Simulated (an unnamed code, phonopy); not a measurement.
# CaO (Lime): B_T against temperature, fitted and tested on a withheld row

System: CaO (Lime), 1 Ca and 1 O in the cell, space group Fm-3m. Cell as run: a = 3.390, b = 3.390, c = 3.390 Å, angles 60.0, 60.0, 60.0°, 2 atoms. From the study “How CaO (Lime, Fm-3m) expands on warming”.

Method: DFT r2SCAN, scalar-relativistic, plane waves, PAW (unnamed code).

Phonopy-qha, vinet fit of F(V) at each temperature.

Computed values, one withheld:

```csv
temperature (K),B_T (GPa)
100,113.33
150,112.44
200,111.35
250,110.15
300,108.90
350,107.60
400,106.26
450,104.90
500,103.50
550,?
600,100.62
650,99.13
700,97.62
750,96.08
800,94.51
850,92.90
900,91.27
950,89.61
1000,87.91
1050,86.18
1100,84.42
1150,82.62
```

**Question.** Choose a law, fit it, and give the withheld B_T (temperature = 550 K).

**Law.** Once most modes are excited, both the growth of the volume and the vibrations' own part of the curvature go almost in proportion to T, so B_T is close to a straight line. Only rows from 300 K up are used. In symbols, B_T = c0 + c1 τ, τ = T/100 K, with B_T in GPa.

**Fit.** Least squares on 17 rows: the means are 7.35294 for τ and 96.1194 for the value; the sums about the means are Sxx = 117.882 and Sxy = -363.836. So c1 = Sxy/Sxx = -3.0864 and c0 = 96.1194 − c1 × 7.35294 = 118.814.

```
temperature (K)     τ  computed      fit  computed − fit
            300     3    108.90  109.555          -0.655
            350   3.5    107.60  108.012          -0.412
            400     4    106.26  106.468          -0.208
            450   4.5    104.90  104.925          -0.025
            500     5    103.50  103.382           0.118
            600     6    100.62  100.296           0.324
            650   6.5     99.13   98.752           0.378
            700     7     97.62   97.209           0.411
            750   7.5     96.08   95.666           0.414
            800     8     94.51   94.123           0.387
            850   8.5     92.90   92.580           0.320
            900     9     91.27   91.036           0.234
            950   9.5     89.61   89.493           0.117
           1000    10     87.91   87.950          -0.040
           1050  10.5     86.18   86.407          -0.227
           1100    11     84.42   84.864          -0.444
           1150  11.5     82.62   83.320          -0.700
```

The modulus falls by 3.09 GPa for each 100 K, 2.8 % of its value at 300 K.

**Prediction.** At temperature = 550 K, τ = 5.5, so the law predicts 101.839 GPa. The computed value is 102.07 GPa, 0.231 above the prediction (0.2 % of it). The row lies between fitted rows, so this is an interpolation. The miss is smaller than the rms residual of the fit, 0.368.

Wall times in the study that this comes from, which may hold more runs than are used here (unnamed code, r2SCAN, CaO, 2 atoms), all on 4 threads of Arm Neoverse V1, shared host:

| run | k-mesh | cutoff | q-mesh | runs | wall time |
| --- | --- | --- | --- | --- | --- |
| SCF | 6×6×6 | 500 eV | – | 1 | 1.2 s |
| cell relaxation | 8×8×8 | 500 eV | – | 2 | 1.5 to 2.8 s each |
| DFPT phonons and thermal expansion | 8×8×8 | 580 eV | 4×4×4 | 1 | 40 min |

[Logs are printed without paths, hosts, clocks, repeated set-up lines and the standing remarks that a program may print on its own settings, such as how far it seeks lower states.]

[Hosts, paths, dates, database ids (printed as entryN), source tags and the programs' standing remarks are cut or masked in the printed files.]

[A step with changed settings may run another functional than the one named; its input shows which.]

[Pressures of single members of a volume series are the stress at the run's cutoff; with an incomplete basis they can lie off −dE/dV of the same runs, and they are not shown converged.]
